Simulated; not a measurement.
## The complex V_F-H in MgF2 (P4_2/mnm) at charge +1

Aim: the structure, spin and electronic states of V_F-H in MgF2 (P4_2/mnm) with charge +1. The model is a cell of 72 host atoms with 1 F taken out and 1 H put in.

Program: an electronic-structure code. Level of theory: plane-wave PAW DFT, PBEsol; relaxation and single points of a defect supercell at fixed charge in a uniform background. Results are calculated unless marked as measured.

**1. Set-up**

The cell holds 72 atoms: 24 Mg, 47 F and 1 H. Its edges and angles: a = 9.279 Å, b = 9.279 Å, c = 9.191 Å, α = 90.0°, β = 90.0°, γ = 90.0°. It derives from MgF2 (space group P4_2/mnm). Nearest the centre at fractional (0.402, 0.598, 0.500): H72 at 0.28 Å, Mg25 at 1.99 Å, Mg67 at 2.00 Å, Mg61 at 2.00 Å, F47 at 2.58 Å, F34 at 2.82 Å, F28 at 2.82 Å, F15 at 2.82 Å. The cell carries charge +1.

Screening for the image-charge correction: ε∞ = (2.03, 2.03, 2.06), ε0 = (5.73, 5.73, 4.84), from a response run on this crystal (DFPT, PBEsol) at that run's own cell.

The cell's shortest repeat is 9.2 Å.

The run is spin-polarised, with the moment locked to 1 μB.

**2. Relaxing the atoms, PBEsol**

Each atom starts 0.05 Å or so off its site in a random direction: a symmetric start keeps its symmetry, and would miss off-centre moves and Jahn–Teller distortions. Forces are taken at one point at (¼, ¼, ¼). The cell holds 1 electron fewer than the neutral one, with a uniform background that keeps it neutral on the whole. The electron count is odd, so at least one spin is unpaired; this run locks the moment at 1 μB.

qp1_M1.relax/input.yaml

```yaml
crystal:
  lattice:
    - [9.27873723, 0.0, 0.0]
    - [0.0, 9.27873723, 0.0]
    - [0.0, 0.0, 9.19092355]
  atoms:
    - { symbol: Mg, position: [0.25, 0.25, 0.16666667] }
    - { symbol: Mg, position: [0.0, 0.0, 0.0] }
    - { symbol: F, position: [0.34826869, 0.34826869, 0.0] }
    - { symbol: F, position: [0.40173131, 0.09826869, 0.16666667] }
    - { symbol: F, position: [0.15173131, 0.15173131, 0.0] }
    - { symbol: F, position: [0.09826869, 0.40173131, 0.16666667] }
    - { symbol: Mg, position: [0.25, 0.25, 0.5] }
    - { symbol: Mg, position: [0.0, 0.0, 0.33333333] }
    - { symbol: F, position: [0.34826869, 0.34826869, 0.33333333] }
    - { symbol: F, position: [0.40173131, 0.09826869, 0.5] }
    - { symbol: F, position: [0.15173131, 0.15173131, 0.33333333] }
    - { symbol: F, position: [0.09826869, 0.40173131, 0.5] }
    - { symbol: Mg, position: [0.25, 0.25, 0.83333333] }
    - { symbol: Mg, position: [0.0, 0.0, 0.66666667] }
    - { symbol: F, position: [0.34826869, 0.34826869, 0.66666667] }
    - { symbol: F, position: [0.40173131, 0.09826869, 0.83333333] }
    - { symbol: F, position: [0.15173131, 0.15173131, 0.66666667] }
    - { symbol: F, position: [0.09826869, 0.40173131, 0.83333333] }
    - { symbol: Mg, position: [0.25, 0.75, 0.16666667] }
    - { symbol: Mg, position: [0.0, 0.5, 0.0] }
    - { symbol: F, position: [0.34826869, 0.84826869, 0.0] }
    - { symbol: F, position: [0.40173131, 0.59826869, 0.16666667] }
    - { symbol: F, position: [0.15173131, 0.65173131, 0.0] }
    - { symbol: F, position: [0.09826869, 0.90173131, 0.16666667] }
    - { symbol: Mg, position: [0.25, 0.75, 0.5] }
    - { symbol: Mg, position: [0.0, 0.5, 0.33333333] }
    - { symbol: F, position: [0.34826869, 0.84826869, 0.33333333] }
    - { symbol: F, position: [0.15173131, 0.65173131, 0.33333333] }
    - { symbol: F, position: [0.09826869, 0.90173131, 0.5] }
    - { symbol: Mg, position: [0.25, 0.75, 0.83333333] }
    - { symbol: Mg, position: [0.0, 0.5, 0.66666667] }
    - { symbol: F, position: [0.34826869, 0.84826869, 0.66666667] }
    - { symbol: F, position: [0.40173131, 0.59826869, 0.83333333] }
    - { symbol: F, position: [0.15173131, 0.65173131, 0.66666667] }
    - { symbol: F, position: [0.09826869, 0.90173131, 0.83333333] }
    - { symbol: Mg, position: [0.75, 0.25, 0.16666667] }
    - { symbol: Mg, position: [0.5, 0.0, 0.0] }
    - { symbol: F, position: [0.84826869, 0.34826869, 0.0] }
    - { symbol: F, position: [0.90173131, 0.09826869, 0.16666667] }
    - { symbol: F, position: [0.65173131, 0.15173131, 0.0] }
    - { symbol: F, position: [0.59826869, 0.40173131, 0.16666667] }
    - { symbol: Mg, position: [0.75, 0.25, 0.5] }
    - { symbol: Mg, position: [0.5, 0.0, 0.33333333] }
    - { symbol: F, position: [0.84826869, 0.34826869, 0.33333333] }
    - { symbol: F, position: [0.90173131, 0.09826869, 0.5] }
    - { symbol: F, position: [0.65173131, 0.15173131, 0.33333333] }
    - { symbol: F, position: [0.59826869, 0.40173131, 0.5] }
    - { symbol: Mg, position: [0.75, 0.25, 0.83333333] }
    - { symbol: Mg, position: [0.5, 0.0, 0.66666667] }
    - { symbol: F, position: [0.84826869, 0.34826869, 0.66666667] }
    - { symbol: F, position: [0.90173131, 0.09826869, 0.83333333] }
    - { symbol: F, position: [0.65173131, 0.15173131, 0.66666667] }
    - { symbol: F, position: [0.59826869, 0.40173131, 0.83333333] }
    - { symbol: Mg, position: [0.75, 0.75, 0.16666667] }
    - { symbol: Mg, position: [0.5, 0.5, 0.0] }
    - { symbol: F, position: [0.84826869, 0.84826869, 0.0] }
    - { symbol: F, position: [0.90173131, 0.59826869, 0.16666667] }
    - { symbol: F, position: [0.65173131, 0.65173131, 0.0] }
    - { symbol: F, position: [0.59826869, 0.90173131, 0.16666667] }
    - { symbol: Mg, position: [0.75, 0.75, 0.5] }
    - { symbol: Mg, position: [0.5, 0.5, 0.33333333] }
    - { symbol: F, position: [0.84826869, 0.84826869, 0.33333333] }
    - { symbol: F, position: [0.90173131, 0.59826869, 0.5] }
    - { symbol: F, position: [0.65173131, 0.65173131, 0.33333333] }
    - { symbol: F, position: [0.59826869, 0.90173131, 0.5] }
    - { symbol: Mg, position: [0.75, 0.75, 0.83333333] }
    - { symbol: Mg, position: [0.5, 0.5, 0.66666667] }
    - { symbol: F, position: [0.84826869, 0.84826869, 0.66666667] }
    - { symbol: F, position: [0.90173131, 0.59826869, 0.83333333] }
    - { symbol: F, position: [0.65173131, 0.65173131, 0.66666667] }
    - { symbol: F, position: [0.59826869, 0.90173131, 0.83333333] }
    - { symbol: H, position: [0.380231, 0.619769, 0.5] }
  host:
    repeats: [2, 2, 3]
    atoms:
      - { symbol: Mg, position: [0.5, 0.5, 0.5] }
      - { symbol: Mg, position: [0.0, 0.0, 0.0] }
      - { symbol: F, position: [0.69653738, 0.69653738, 0.0] }
      - { symbol: F, position: [0.80346262, 0.19653738, 0.5] }
      - { symbol: F, position: [0.30346262, 0.30346262, 0.0] }
      - { symbol: F, position: [0.19653738, 0.80346262, 0.5] }
total_charge: 1
basis:
  ecutwfc: 420
  xc_grid: 2
hamiltonian:
  xc: pbesol
  pseudopotentials: { kind: paw, paw: { folder: soft_1 }, xc_functional: pbe }
kpoints:
  mp_grid: { grid: [1, 1, 1], shift: [0.25, 0.25, 0.25] }
magnetization:
  spin_polarized: true
  initial_magnetization: 1
  spin_locking: { lock_magnetization: hard }
scf:
  occupations: { method: fixed }
  max_iter: 60
output:
  forces: true
  charged_corrections:
    epsilon: [2.03, 2.03, 2.06]
    static_epsilon: [5.73, 5.73, 4.84]
    defect_position: [0.401731, 0.598269, 0.5]
relax:
  f_tol: 0.02
  max_steps: 80
  random_displacement: { amplitude: 0.05, seed: 4984 }
checkpoint:
  write: "../qp1_M1.relax.run"
  compress: false
  write_wavefunctions: true
  write_every: 100000
```

The run is started by

```bash
$ dft run input.yaml --threads 4 --pin off --max-ram 7536MiB --backend cpu --events-out ev --progress --plain --runs-dir out
```

Numbers of over 12 decimals in the logs are rounded to 6 here.

The log of the run:

```text
[... repeated set-up lines and file paths are left out, and long positions are rounded to six places ...]
Engine: dft, aarch64-unknown-linux-gnu
Pseudopotentials: kind: paw
Pseudopotential: Mg, paw, valence charge 10, recommended cutoff 420 eV (normal), soft_1/Mg.paw
Pseudopotential: F, paw, valence charge 7, recommended cutoff 420 eV (normal), soft_1/F.paw
Pseudopotential: H, paw, valence charge 1, recommended cutoff 420 eV (normal), soft_1/H.paw
Functional definition: PBEsol
  exchange = pbesol_x
  correlation = pbesol_c
Crystal: 72 atoms, lattice volume = 791.292 Å³
Basis set: ecut = 420 eV, 15483 PW (Γ), exchange–correlation on 128×128×128 points (8 copies of the dense FFT grid, shifted against one another)
Bands: 357, of which v1, the nominal top of the filled ones, is band 285 counted from 1 (284 counted from 0)
Symmetry: 1 space group operations
k-points: 1
Non-local potential: Mg, projectors of the file, l = 0: 3, l = 1: 2, l = 2: 1
Non-local potential: F, projectors of the file, l = 0: 2, l = 1: 2, l = 2: 1
Non-local potential: H, projectors of the file, l = 0: 2, l = 1: 1
PAW form: soft (Blöchl's): semilocal exchange-correlation on the pseudo side does not see the compensation charge
PAW frozen core: Mg, regenerated for the run's functional, and the local potential with it (the file was generated under x = pbe(κ = 0.804, μ = 0.219515), c = pbe(β = 0.066725))
PAW frozen core: F, regenerated for the run's functional, and the local potential with it (the file was generated under x = pbe(κ = 0.804, μ = 0.219515), c = pbe(β = 0.066725))
PAW one-centre angular grid: Mg, 110 points (default); XC on 64 Gauss nodes
PAW one-centre angular grid: F, 110 points (default); XC on 64 Gauss nodes
PAW one-centre angular grid: H, 110 points (default); XC on 64 Gauss nodes
Initial density: superposition of atomic densities (chi_scale 0.1, normalization cell, long waves kept (reshape's long-wave potential 0.48 eV rms))
Starting moments: Σ|m| = 1 μB on 72 of 72 sites
Initial wavefunctions: pseudopotential atomic-orbital guess
Functional: x = pbesol(κ = 0.804, μ = 0.123457), c = pbesol(β = 0.046)
SCF iter   1: F=—  HF=-83674.239884 eV  |F-HF|=—  |Δ(HF+E_count)|=         —  Δρ=6.21e-2 (↑5.88e-2 ↓6.21e-2)  dr2=8.30e1  dr2_m=2.04e-1  M=1.000 μB ∫|m|=1.052 μB  β_m=0.30  ethr=3.10e-3  ⟨swp⟩=5.0  Hψ=2118  notcnv=0  defer=138
preconditioner: auto → Resta (q_TF=auto, 2.582 Å⁻¹)  ε∞=3.0  [insulator: Δε(μ)=0.172 eV  Ē_g=18.044 eV  n_scr=250 (ndim 8)  ℏωp=25.6 eV  f_vac=0.002  ε∞_Penn≈3.0]
spin=Collinear: Resta preconditioning applied to the charge; magnetization (m = ρ↑ − ρ↓) channel mixes plain (no charge-response kernel on spin).
SCF iter   2: F=—  HF=-83655.310283 eV  |F-HF|=—  |Δ(HF+E_count)|=    1.89e1  Δρ=3.68e-2 (↑3.47e-2 ↓3.68e-2)  dr2=3.36e1  dr2_m=5.56e-2  M=1.000 μB ∫|m|=1.050 μB  β_m=0.50  ethr=3.10e-3  ⟨swp⟩=2.5  Hψ=1293  notcnv=0  defer=137
SCF iter   3: F=—  HF=-83646.554005 eV  |F-HF|=—  |Δ(HF+E_count)|=    8.76e0  Δρ=1.78e-2 (↑1.19e-2 ↓1.78e-2)  dr2=6.51e0  dr2_m=3.08e-1  M=1.000 μB ∫|m|=1.145 μB  β_m=0.56  ethr=3.10e-3  ⟨swp⟩=2.5  Hψ=1298  notcnv=0  defer=140
SCF iter   4: F=—  HF=-83645.411315 eV  |F-HF|=—  |Δ(HF+E_count)|=    1.14e0  Δρ=6.06e-3 (↑5.89e-3 ↓6.06e-3)  dr2=1.16e0  dr2_m=2.82e-2  M=1.000 μB ∫|m|=1.075 μB  β_m=0.65  ethr=1.14e-3  ⟨swp⟩=2.5  Hψ=1062  notcnv=0  defer=137
SCF iter   5: F=—  HF=-83645.210449 eV  |F-HF|=—  |Δ(HF+E_count)|=   2.01e-1  Δρ=4.48e-3 (↑2.04e-3 ↓4.48e-3)  dr2=4.04e-1  dr2_m=2.54e-2  M=1.000 μB ∫|m|=1.079 μB  β_m=0.65  ethr=2.05e-4  ⟨swp⟩=2.0  Hψ=1050  notcnv=0  defer=140
SCF iter   6: F=—  HF=-83645.298579 eV  |F-HF|=—  |Δ(HF+E_count)|=   8.81e-2  Δρ=1.43e-2 (↑1.35e-3 ↓1.43e-2)  dr2=3.19e0  dr2_m=3.44e-1  M=1.000 μB ∫|m|=1.148 μB  β_m=0.45  ethr=7.10e-5  ⟨swp⟩=3.0  Hψ=884  notcnv=0  defer=141  recentre
SCF iter   7: F=—  HF=-83645.180736 eV  |F-HF|=—  |Δ(HF+E_count)|=   1.18e-1  Δρ=1.45e-3 (↑9.75e-4 ↓1.45e-3)  dr2=3.97e-2  dr2_m=2.07e-3  M=1.000 μB ∫|m|=1.064 μB  β_m=0.49  ethr=7.10e-5  ⟨swp⟩=2.0  Hψ=685  notcnv=0  defer=141
SCF iter   8: F=—  HF=-83645.187875 eV  |F-HF|=—  |Δ(HF+E_count)|=   7.14e-3  Δρ=1.14e-3 (↑4.16e-4 ↓1.14e-3)  dr2=1.94e-2  dr2_m=1.97e-3  M=1.000 μB ∫|m|=1.060 μB  β_m=0.65  ethr=6.98e-6  ⟨swp⟩=2.0  Hψ=962  notcnv=0  defer=141
SCF iter   9: F=—  HF=-83645.191316 eV  |F-HF|=—  |Δ(HF+E_count)|=   3.44e-3  Δρ=1.03e-3 (↑2.32e-4 ↓1.03e-3)  dr2=2.18e-2  dr2_m=1.72e-3  M=1.000 μB ∫|m|=1.063 μB  β_m=0.58  ethr=3.40e-6  ⟨swp⟩=2.5  Hψ=876  notcnv=0  defer=141
SCF iter  10: F=—  HF=-83645.191307 eV  |F-HF|=—  |Δ(HF+E_count)|=   9.23e-6  Δρ=6.74e-4 (↑1.46e-4 ↓6.74e-4)  dr2=8.99e-3  dr2_m=7.05e-4  M=1.000 μB ∫|m|=1.062 μB  β_m=0.54  ethr=3.40e-6  ⟨swp⟩=1.5  Hψ=585  notcnv=0  defer=141
SCF iter  11: F=—  HF=-83645.193021 eV  |F-HF|=—  |Δ(HF+E_count)|=   1.71e-3  Δρ=7.64e-5 (↑4.41e-5 ↓7.64e-5)  dr2=1.28e-4  dr2_m=4.25e-6  M=1.000 μB ∫|m|=1.061 μB  β_m=0.66  ethr=1.58e-6  ⟨swp⟩=1.0  Hψ=649  notcnv=0  defer=131
SCF iter  12: F=—  HF=-83645.193073 eV  |F-HF|=—  |Δ(HF+E_count)|=   5.27e-5  Δρ=5.22e-5 (↑2.11e-5 ↓5.22e-5)  dr2=3.20e-5  dr2_m=3.32e-6  M=1.000 μB ∫|m|=1.061 μB  β_m=0.56  ethr=2.24e-8  ⟨swp⟩=2.0  Hψ=884  notcnv=0  defer=136
SCF iter  13: F=—  HF=-83645.193076 eV  |F-HF|=—  |Δ(HF+E_count)|=   2.51e-6  Δρ=3.11e-5 (↑7.70e-6 ↓3.11e-5)  dr2=8.89e-6  dr2_m=1.44e-6  M=1.000 μB ∫|m|=1.061 μB  β_m=0.56  ethr=1.76e-9  ⟨swp⟩=3.0  Hψ=1668  notcnv=0
SCF iter  14: F=—  HF=-83645.193076 eV  |F-HF|=—  |Δ(HF+E_count)|=   3.22e-7  Δρ=9.94e-6 (↑5.85e-6 ↓9.94e-6)  dr2=1.17e-6  dr2_m=1.24e-7  M=1.000 μB ∫|m|=1.061 μB  β_m=0.53  ethr=1.56e-9  ⟨swp⟩=3.0  Hψ=1670  notcnv=0
SCF iter  15: F=—  HF=-83645.193076 eV  |F-HF|=—  |Δ(HF+E_count)|=   9.75e-8  Δρ=9.09e-6 (↑2.52e-6 ↓9.09e-6)  dr2=1.50e-6  dr2_m=1.49e-7  M=1.000 μB ∫|m|=1.061 μB  β_m=0.51  ethr=2.06e-10  ⟨swp⟩=2.0  Hψ=1285  notcnv=0
SCF iter  16: F=-83645.193076 eV  HF=-83645.193076 eV  |F-HF|=2.77e-7  |Δ(HF+E_count)|=  1.31e-10  Δρ=4.91e-6 (↑1.08e-6 ↓4.91e-6)  dr2=4.11e-7  dr2_m=4.51e-8  M=1.000 μB ∫|m|=1.061 μB  ethr=2.06e-10  ⟨swp⟩=2.0  Hψ=1291  notcnv=0
SCF 1 converged in 16 iterations: F = -83645.193076 eV  dr2 = 4.11e-7
  greatest PAW one-centre occupation: 1.000 electrons in one spin orbital (limit 2), on the Mg atom at site 1 (counted from 0), in its partial waves of l = 0
relax step   1: F+E_penalty+E_count = -83645.19307604 eV  Δ(F+E_penalty+E_count) = +0.000e0 eV  max|allowed force component| = 2.465e0 eV/Å  Δτ_max = 0.0000 Å  (16 SCF iters, dr2 threshold 1.00e-5 eV, accepted)
[...]
relax step   5: F+E_penalty+E_count = -83647.49417495 eV  Δ(F+E_penalty+E_count) = -4.236e-2 eV  max|allowed force component| = 1.372e-1 eV/Å  Δτ_max = 0.1952 Å  (8 SCF iters, dr2 threshold 9.39e-7 eV, accepted)
relax step   6: F+E_penalty+E_count = -83647.53223894 eV  Δ(F+E_penalty+E_count) = -3.806e-2 eV  max|allowed force component| = 1.178e-1 eV/Å  Δτ_max = 0.1957 Å  (8 SCF iters, dr2 threshold 1.23e-6 eV, accepted)
relax step   7: F+E_penalty+E_count = -83647.55762915 eV  Δ(F+E_penalty+E_count) = -2.539e-2 eV  max|allowed force component| = 4.746e-2 eV/Å  Δτ_max = 0.1951 Å  (6 SCF iters, dr2 threshold 1.02e-5 eV, accepted)
SCF iter   1: F=—  HF=-83647.487154 eV  |F-HF|=—  |Δ(HF+E_count)|=         —  Δρ=1.84e-3 (↑1.84e-3 ↓1.68e-3)  dr2=1.30e-2  dr2_m=1.60e-2  M=1.000 μB ∫|m|=1.037 μB  β_m=0.30  ethr=7.19e-6  ⟨swp⟩=6.0  Hψ=1749  notcnv=0  defer=141
SCF iter   2: F=—  HF=-83647.510219 eV  |F-HF|=—  |Δ(HF+E_count)|=   2.31e-2  Δρ=1.36e-3 (↑1.36e-3 ↓1.17e-3)  dr2=6.56e-3  dr2_m=8.40e-3  M=1.000 μB ∫|m|=1.038 μB  β_m=0.65  ethr=2.29e-6  ⟨swp⟩=2.5  Hψ=1048  notcnv=0  defer=141
SCF iter   3: F=—  HF=-83647.560911 eV  |F-HF|=—  |Δ(HF+E_count)|=   5.07e-2  Δρ=2.09e-4 (↑2.09e-4 ↓1.97e-4)  dr2=6.74e-4  dr2_m=8.27e-5  M=1.000 μB ∫|m|=1.036 μB  β_m=0.65  ethr=1.15e-6  ⟨swp⟩=3.5  Hψ=1302  notcnv=0  defer=141
SCF iter   4: F=—  HF=-83647.561332 eV  |F-HF|=—  |Δ(HF+E_count)|=   4.21e-4  Δρ=1.10e-4 (↑5.01e-5 ↓1.10e-4)  dr2=1.55e-4  dr2_m=2.65e-5  M=1.000 μB ∫|m|=1.036 μB  β_m=0.82  ethr=1.18e-7  ⟨swp⟩=2.5  Hψ=964  notcnv=0  defer=138
SCF iter   5: F=—  HF=-83647.561473 eV  |F-HF|=—  |Δ(HF+E_count)|=   1.42e-4  Δρ=3.74e-5 (↑2.41e-5 ↓3.74e-5)  dr2=2.16e-5  dr2_m=2.87e-6  M=1.000 μB ∫|m|=1.036 μB  β_m=0.87  ethr=2.72e-8  ⟨swp⟩=2.5  Hψ=930  notcnv=0  defer=134
SCF iter   6: F=—  HF=-83647.563304 eV  |F-HF|=—  |Δ(HF+E_count)|=   1.83e-3  Δρ=1.65e-5 (↑1.65e-5 ↓1.46e-5)  dr2=4.27e-6  dr2_m=1.28e-7  M=1.000 μB ∫|m|=1.036 μB  β_m=0.80  ethr=3.80e-9  ⟨swp⟩=2.5  Hψ=1160  notcnv=0  defer=130
SCF iter   7: F=—  HF=-83647.563304 eV  |F-HF|=—  |Δ(HF+E_count)|=   7.67e-7  Δρ=5.96e-6 (↑3.39e-6 ↓5.96e-6)  dr2=5.01e-7  dr2_m=2.23e-8  M=1.000 μB ∫|m|=1.036 μB  β_m=0.86  ethr=7.51e-10  ⟨swp⟩=2.0  Hψ=961  notcnv=0  defer=130
SCF iter   8: F=-83647.563305 eV  HF=-83647.563305 eV  |F-HF|=2.62e-8  |Δ(HF+E_count)|=   6.42e-7  Δρ=1.27e-6 (↑9.60e-7 ↓1.27e-6)  dr2=2.63e-8  dr2_m=8.91e-10  M=1.000 μB ∫|m|=1.036 μB  ethr=1.76e-11  ⟨swp⟩=3.5  Hψ=1861  notcnv=0
SCF 8 converged in 8 iterations: F = -83647.563305 eV  dr2 = 2.63e-8
relax step   8: F+E_penalty+E_count = -83647.56330500 eV  Δ(F+E_penalty+E_count) = -5.676e-3 eV  max|allowed force component| = 1.122e-2 eV/Å  Δτ_max = 0.0997 Å  (8 SCF iters, accepted)
NSCF: frozen V_eff on 1 k-points
the band table was solved once a step of the walk had ended and its energy, with any forces and stress, was formed, with the checks that follow a solve (2836 applications of the Hamiltonian). They found nothing against the state; [...]
SCF converged after 8 iterations
Stability checked in part: among states of this total moment the steps that led to this state did not find it unstable. No probe was made; neither looks for a lower state of another moment (fixed_total_moment; see scf.lower_state_search)
Magnetization: 1.0000 μB (285.0000 up, 284.0000 down)
Absolute magnetization: 1.0358 μB (∫|ρ↑−ρ↓|, with the PAW one-centre terms)
Spin contamination: 0.0016 ħ² per cell (⟨S²⟩ above its minimum at these occupations)
Per-site moments (μB) at R_I (Å): [(1.6159830049971802e-5, 0.819293), (9.742969836813878e-6, 0.819538), (7.865388624926615e-5, 0.819178), [... 69 left out ...]
Free energy (F): -83647.563305 eV
Harris-Foulkes:  -83647.563305 eV  (|F-HF|=2.62e-8)
Internal energy: -83647.563305 eV  (E = F + TS)
E sigma→0 (E₀):  -83647.563305 eV
Fermi energy:    2.684131 (↑ 2.684131, ↓ 2.081470) eV
--- Per-component energies (eV) ---
  E_band       = -9888.632799
  E_kinetic    = 11051.368026
  E_local      = -66462.793781  (includes V_loc(G=0)·N_el)
  E_nonlocal   = 8798.700109
  E_hartree    = 23314.043689
  E_xc         = -4231.703999
  E_vxc        = -5465.892202  (∫ρ·V_xc dr)
  E_paw        = -16275.465646  (= ΣΔE_a)
  E_vpaw       = -4438.148961  (= ΣTr[D̂ρ^β])
  E_aug_tail   = 0.028766  (compensation charges beyond the density's cutoff)
  E_ewald      = -39845.147970
  E_core_change = 3.407501  (= ΣΔE_core)
  E_smearing   = -0.000000  (= −TS)
  E_closure    = 0.000000  (closes the sum)
  E_deformation_potential = 12.757435  (in the stress; not in F)
  Σ components = -83647.563305   (vs F -83647.563305, Δ=0.00e0)
--- Forces (eV/Å), atoms counted from 1 ---
  atom   1  Mg    -0.00113678    -0.00122816    -0.00227102
  atom   2  Mg    -0.00308982     0.00201669     0.00018296
  [... 12 atoms left out ...]
  atom  15  F      0.00048544     0.00371200    -0.00248351
  [... 9 atoms left out ...]
  atom  25  Mg    -0.01121850     0.00477886    -0.00092120
  [... 2 atoms left out ...]
  atom  28  F      0.00055088    -0.00293081     0.00018868
  [... 3 atoms left out ...]
  atom  32  F     -0.00015742     0.00435399     0.00294842
  [... 1 atom left out ...]
  atom  34  F      0.00092058    -0.00315586    -0.00039798
  [... 12 atoms left out ...]
  atom  47  F     -0.00283779     0.00322952     0.00092813
  [... 13 atoms left out ...]
  atom  61  Mg     0.00039668     0.00058475    -0.00385275
  [... 5 atoms left out ...]
  atom  67  Mg     0.00172464     0.00110734     0.00560528
  [... 2 atoms left out ...]
  atom  70  F      0.00413982    -0.00652536    -0.00133229
  [... 1 atom left out ...]
  atom  72  H     -0.00167866     0.00081391    -0.00001619
  max |Σ_I F_I| component: 1.17e-4 eV/Å
--- Charged-cell corrections in eV (Makov–Payne, q = +1.000 e, ε = [5.730, 5.730, 4.840]) ---
  F (periodic)     = -83647.563305  (uncorrected; the corrections below are reported, never added to it)
  E_corr1          = +0.406973  (monopole, q²α_M/2ε̄L, of the cell on which ε is isotropic)
  F Makov-Payne    = -83647.156332  (F + E_corr1; no measured alignment; for a localised charge, not one spread in a band: unchecked)
  no potential alignment in this run, which stands beside a crystal: run the host's input off dft write-host-input, and read the two finished runs by dft place-levels (neither reads a slab, a wire or a sheet, whose cell leaves a vacuum)
--- Band table (eV) ---
  k-point 0 ↑: bands = ["-68.7634", "-68.7625", "-68.6665", "-68.3273", [... 349 left out ...] "17.7302", "17.7579", "17.7774", "17.8154"]
  k-point 0 ↓: bands = ["-68.7619", "-68.7611", "-68.6647", "-68.3273", [... 349 left out ...] "17.7431", "17.7685", "17.8035", "17.8263"]
--- Relaxed structure (8 steps of the walk, 8 accepted, 0 SCFs on fresh bases) ---
  F+E_penalty+E_count = -83647.56330500 eV   max|allowed force component| = 1.122e-2 eV/Å
  atoms:
    - { symbol: Mg, position: [0.248333, 0.249517, 0.166180] }
    - { symbol: Mg, position: [0.003627, -0.004799, -0.000110] }
    [... 12 atoms left out ...]
    - { symbol: F, position: [0.348135, 0.353102, 0.663662] }
    [... 9 atoms left out ...]
    - { symbol: Mg, position: [0.229481, 0.765397, 0.499903] }
    [... 2 atoms left out ...]
    - { symbol: F, position: [0.157431, 0.646977, 0.338926] }
    [... 3 atoms left out ...]
    - { symbol: F, position: [0.349610, 0.841286, 0.660083] }
    [... 1 atom left out ...]
    - { symbol: F, position: [0.157413, 0.646989, 0.660873] }
    [... 12 atoms left out ...]
    - { symbol: F, position: [0.589093, 0.407919, 0.499870] }
    [... 13 atoms left out ...]
    - { symbol: Mg, position: [0.511849, 0.485307, 0.318547] }
    [... 5 atoms left out ...]
    - { symbol: Mg, position: [0.511839, 0.485302, 0.681209] }
    [... 2 atoms left out ...]
    - { symbol: F, position: [0.646327, 0.649280, 0.663376] }
    [... 1 atom left out ...]
    - { symbol: H, position: [0.462144, 0.672102, 0.499912] }
```

Run time: 3.9 min. Hardware: 4 threads of Arm Neoverse V1, shared host; peak memory 3.1 GiB.

(Part 1 of 2 ends here.)

[Logs are printed without paths, hosts, clocks, repeated set-up lines and the standing remarks that a program may print on its own settings, such as how far it seeks lower states.]

[Hosts, paths, dates, database ids (printed as entryN), source tags and the programs' standing remarks are cut or masked in the printed files.]

[A defect's name tells the site on which it was built; relaxed atoms can leave that site.]

[For some hosts the program warned that the k-mesh of the response run may be too coarse for force constants and the static dielectric constant; such warnings are not shown here.]
